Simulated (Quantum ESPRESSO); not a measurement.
# Collinear magnetic orders of LaCo2P2 with Quantum ESPRESSO, part 2 of 2

A self-consistent run ends on one state, which hangs on the start. Several orders of LaCo2P2 are started in Quantum ESPRESSO and their energies compared.

Quantum ESPRESSO 7.5; LDA; plane waves with GBRV 1.5 LDA potentials, no spin-orbit coupling.

So far, absolute magnetization (μB): step 2 (run 1 (ferro ++)) 0.761.

**3. Run 2 (antiferro +−)**

Contents of pw.in:

```
&CONTROL
  calculation = 'scf'
  prefix = 'pwscf'
  outdir = './tmp'
  pseudo_dir = './pseudo'
  disk_io = 'nowf'
/
&SYSTEM
  ibrav = 0
  celldm(1) = 8
  nat = 5
  ntyp = 4
  ecutwfc = 40
  ecutrho = 280
  nbnd = 37
  occupations = 'smearing'
  smearing = 'fd'
  degauss = 0.00734986
  nspin = 2
  starting_magnetization(1) = 0
  starting_magnetization(2) = 0.1176
  starting_magnetization(3) = -0.1176
  starting_magnetization(4) = 0
/
&ELECTRONS
  conv_thr = 1d-08
  electron_maxstep = 150
  mixing_beta = 0.3
/
ATOMIC_SPECIES
La    138.9055 la_lda_v1.uspp.F.UPF
Co1    58.9332 co_lda_v1.2.uspp.F.UPF
Co2    58.9332 co_lda_v1.2.uspp.F.UPF
P      30.9738 p_lda_v1.5.uspp.F.UPF
CELL_PARAMETERS alat
  -0.4488546757941    0.4488546757941    1.3008520395518
   0.4488546757941   -0.4488546757941    1.3008520395518
   0.4488546757941    0.4488546757941   -1.3008520395518
ATOMIC_POSITIONS crystal
La      0.0000000000    0.0000000000    0.0000000000
Co1     0.7500000000    0.2500000000    0.5000000000
Co2     0.2500000000    0.7500000000    0.5000000000
P       0.3503490900    0.3503490900    0.0000000000
P       0.6496509100    0.6496509100    0.0000000000
K_POINTS automatic
14 14 14 0 0 0
```

Run with:

```console
OMP_NUM_THREADS=1 mpirun -n 4 pw.x -nk 4 -in pw.in > pw.out
```

What it wrote:

```text
[banner, memory and clock lines left out]
Program PWSCF v.7.5 starts

     Message from routine setup:
     using ibrav=0 with symmetry is DISCOURAGED, use correct ibrav instead

     bravais-lattice index     =            0
     lattice parameter (alat)  =       8.0000  a.u.
     unit-cell volume          =     536.7467 (a.u.)^3
     number of atoms/cell      =            5
     number of atomic types    =            4
     number of electrons       =        55.00
     number of Kohn-Sham states=           37
     kinetic-energy cutoff     =      40.0000  Ry
     charge density cutoff     =     280.0000  Ry
     scf convergence threshold =      1.0E-08
     mixing beta               =       0.3000
     number of iterations used =            8  plain     mixing
     Exchange-correlation=  SLA  PZ   NOGX NOGC
                           (   1   1   0   0   0   0   0)

     celldm(1)=   8.000000  celldm(2)=   0.000000  celldm(3)=   0.000000
     celldm(4)=   0.000000  celldm(5)=   0.000000  celldm(6)=   0.000000

     crystal axes: (cart. coord. in units of alat)
               a(1) = (  -0.448855   0.448855   1.300852 )
               a(2) = (   0.448855  -0.448855   1.300852 )
               a(3) = (   0.448855   0.448855  -1.300852 )

     reciprocal axes: (cart. coord. in units 2 pi/alat)
               b(1) = ( -0.000000  1.113946  0.384363 )
               b(2) = (  1.113946 -0.000000  0.384363 )
               b(3) = (  1.113946  1.113946  0.000000 )

     PseudoPot. # 1 for La read from file:
     la_lda_v1.uspp.F.UPF
     Pseudo is Ultrasoft + core correction, Zval = 11.0

     PseudoPot. # 2 for Co read from file:
     co_lda_v1.2.uspp.F.UPF
     Pseudo is Ultrasoft + core correction, Zval = 17.0

     PseudoPot. # 3 for Co read from file:
     co_lda_v1.2.uspp.F.UPF
     Pseudo is Ultrasoft + core correction, Zval = 17.0

     PseudoPot. # 4 for P  read from file:
     p_lda_v1.5.uspp.F.UPF
     Pseudo is Ultrasoft + core correction, Zval =  5.0

     atomic species   valence    mass     pseudopotential
     La               11.00   138.90550     La( 1.00)
     Co1              17.00    58.93320     Co( 1.00)
     Co2              17.00    58.93320     Co( 1.00)
     P                 5.00    30.97380     P ( 1.00)

     Starting magnetic structure
     atomic species   magnetization
     La              0.000
     Co1             0.118
     Co2            -0.118
     P               0.000

      8 Sym. Ops. (no inversion) found

   Cartesian axes

     site n.     atom                  positions (alat units)
         1        La     tau(   1) = (   0.0000000   0.0000000   0.0000000  )
         2        Co1    tau(   2) = (   0.0000000   0.4488547   0.6504260  )
         3        Co2    tau(   3) = (   0.4488547   0.0000000   0.6504260  )
         4        P      tau(   4) = (   0.0000000   0.0000000   0.9115047  )
         5        P      tau(   5) = (  -0.0000000  -0.0000000   1.6901994  )

     number of k points=   244  Fermi-Dirac smearing, width (Ry)=  0.0073

     Number of k-points >= 100: set verbosity='high' to print them.

     Dense  grid:    42319 G-vectors     FFT dimensions: (  64,  64,  64)

     Smooth grid:    18365 G-vectors     FFT dimensions: (  48,  48,  48)

     Check: negative core charge=   -0.000019
     Generating pointlists ...
     new r_m :   0.3072 (alat units)  2.4574 (a.u.) for type    1
     new r_m :   0.2142 (alat units)  1.7136 (a.u.) for type    2
     new r_m :   0.2142 (alat units)  1.7136 (a.u.) for type    3
     new r_m :   0.2142 (alat units)  1.7136 (a.u.) for type    4

     Initial potential from superposition of free atoms

     starting charge      52.9710, renormalised to      55.0000

     negative rho (up, down):  4.359E-02 4.359E-02
     Starting wfcs are   54 randomized atomic wfcs

     Self-consistent Calculation

     iteration #  1     ecut=    40.00 Ry     beta= 0.30
     Davidson diagonalization with overlap
     ethr =  1.00E-02,  avg # of iterations =  3.3

     negative rho (up, down):  1.598E-02 1.600E-02

     total energy              =    -718.13780665 Ry
     estimated scf accuracy    <      30.47318696 Ry

     total magnetization       =    -0.00 Bohr mag/cell
     absolute magnetization    =     2.52 Bohr mag/cell

     iteration #  2     ecut=    40.00 Ry     beta= 0.30
     Davidson diagonalization with overlap
     ethr =  1.00E-02,  avg # of iterations =  4.7

     negative rho (up, down):  1.822E-02 1.823E-02

     total energy              =    -729.66603150 Ry
     estimated scf accuracy    <      41.29290532 Ry

     total magnetization       =    -0.00 Bohr mag/cell
     absolute magnetization    =     0.21 Bohr mag/cell

     [... further iterations left out ...]

     iteration # 26     ecut=    40.00 Ry     beta= 0.30
     Davidson diagonalization with overlap
     ethr =  1.35E-10,  avg # of iterations =  4.8

     negative rho (up, down):  2.899E-02 2.899E-02

     total energy              =    -730.42142431 Ry
     estimated scf accuracy    <       0.00000007 Ry

     total magnetization       =     0.01 Bohr mag/cell
     absolute magnetization    =     0.01 Bohr mag/cell

     iteration # 27     ecut=    40.00 Ry     beta= 0.30
     Davidson diagonalization with overlap
     ethr =  1.28E-10,  avg # of iterations =  4.3

     negative rho (up, down):  2.899E-02 2.899E-02

     Magnetic moment per site  (integrated on atomic sphere of radius R)
     atom   1 (R=0.307)  charge=  8.3901  magn= -0.0000
     atom   2 (R=0.214)  charge= 15.0616  magn=  0.0008
     atom   3 (R=0.214)  charge= 15.0617  magn=  0.0004
     atom   4 (R=0.214)  charge=  2.4876  magn=  0.0000
     atom   5 (R=0.214)  charge=  2.4876  magn=  0.0000

     End of self-consistent calculation

     Number of k-points >= 100: set verbosity='high' to print the bands.

     the Fermi energy is    14.1408 ev

!    total energy              =    -730.42142469 Ry
     estimated scf accuracy    <          5.1E-09 Ry
     smearing contrib. (-TS)   =      -0.01251941 Ry
     internal energy E=F+TS    =    -730.40890528 Ry

     The total energy is F=E-TS. E is the sum of the following terms:
     one-electron contribution =    -530.72235837 Ry
     hartree contribution      =     295.28180621 Ry
     xc contribution           =    -125.68625356 Ry
     ewald contribution        =    -369.28209956 Ry

     total magnetization       =     0.00 Bohr mag/cell
     absolute magnetization    =     0.00 Bohr mag/cell

     convergence has been achieved in  27 iterations
```

Run time: 20 min. Hardware: 4 MPI ranks of Intel Xeon at 2.70GHz, shared host; peak memory 1.5 GiB; 79 min of CPU time.

Spin moment in the atom's sphere by atom:

```tsv
atom	spin moment in the atom's sphere (μB)
La1	0.0000
Co2	0.0008
Co3	0.0004
P4	0.0000
P5	0.0000
```

Read from the output:

- smearing term TS: 0.1703 eV
- magnetization: 0 μB
- absolute magnetization: 0 μB
- final state: non-magnetic

**4. Ranking**

An order is kept where moments of 0.15 μB or more survive with the typed signs; meshes match where a doubled cell samples the same k points as the first cell.

Orders:

```tsv
start	final state	typed order kept	energy over the lowest (meV a seeded atom)	largest site moment (μB)	net moment (μB a cell of the first run)	mesh matched	CPU time (s)
ferro ++	ferromagnetic	yes	0	0.3356	0.7073	yes	4069
antiferro +-	non-magnetic	no	1.869	7.98e-4	0.001275	yes	4747
```

**5. What came out**

```yaml
lowest_state_found: ferromagnetic (from ferro ++)
largest_site_moment: 0.336 μB
state_without_moments: 1.87 meV a seeded atom higher
```

At this level spin polarisation gains little. 1 start lost its moments. This is the lowest of 2 collinear or spinless starts, no proof of the ground state. A computed site moment is spin alone and hangs on the region that is counted: the program's spheres do not touch and miss the tail of the moment. Measured moments hold any orbital part as well, and belong to the order of the sample, which need not be the order of this run. Energies are free energies at an electronic temperature of 1160 K, which lowers moments and differences where the moments are itinerant.

Comparison with the measured values:

```
        quantity  measured   in the sphere
moment (Co) (μB)      0.44  0.34 (-23.7 %)
```

Measured values from arxiv:2107.02560 (2021).

How well it matches: The moment is off by -23.7 %. No cell relaxation is part of this session.

[Logs and program files are shortened in this print: banners, set-up blocks, solver, clock and traceback lines can be left out without a mark of their own.]

[Logs are printed without paths, hosts, clocks, repeated set-up lines and the standing remarks that a program may print on its own settings, such as how far it seeks lower states.]

[Hosts, paths, dates, database ids (printed as entryN), source tags and the programs' standing remarks are cut or masked in the printed files.]

[Where a cell is said to come from a database of computed structures, the database is the Materials Project.]
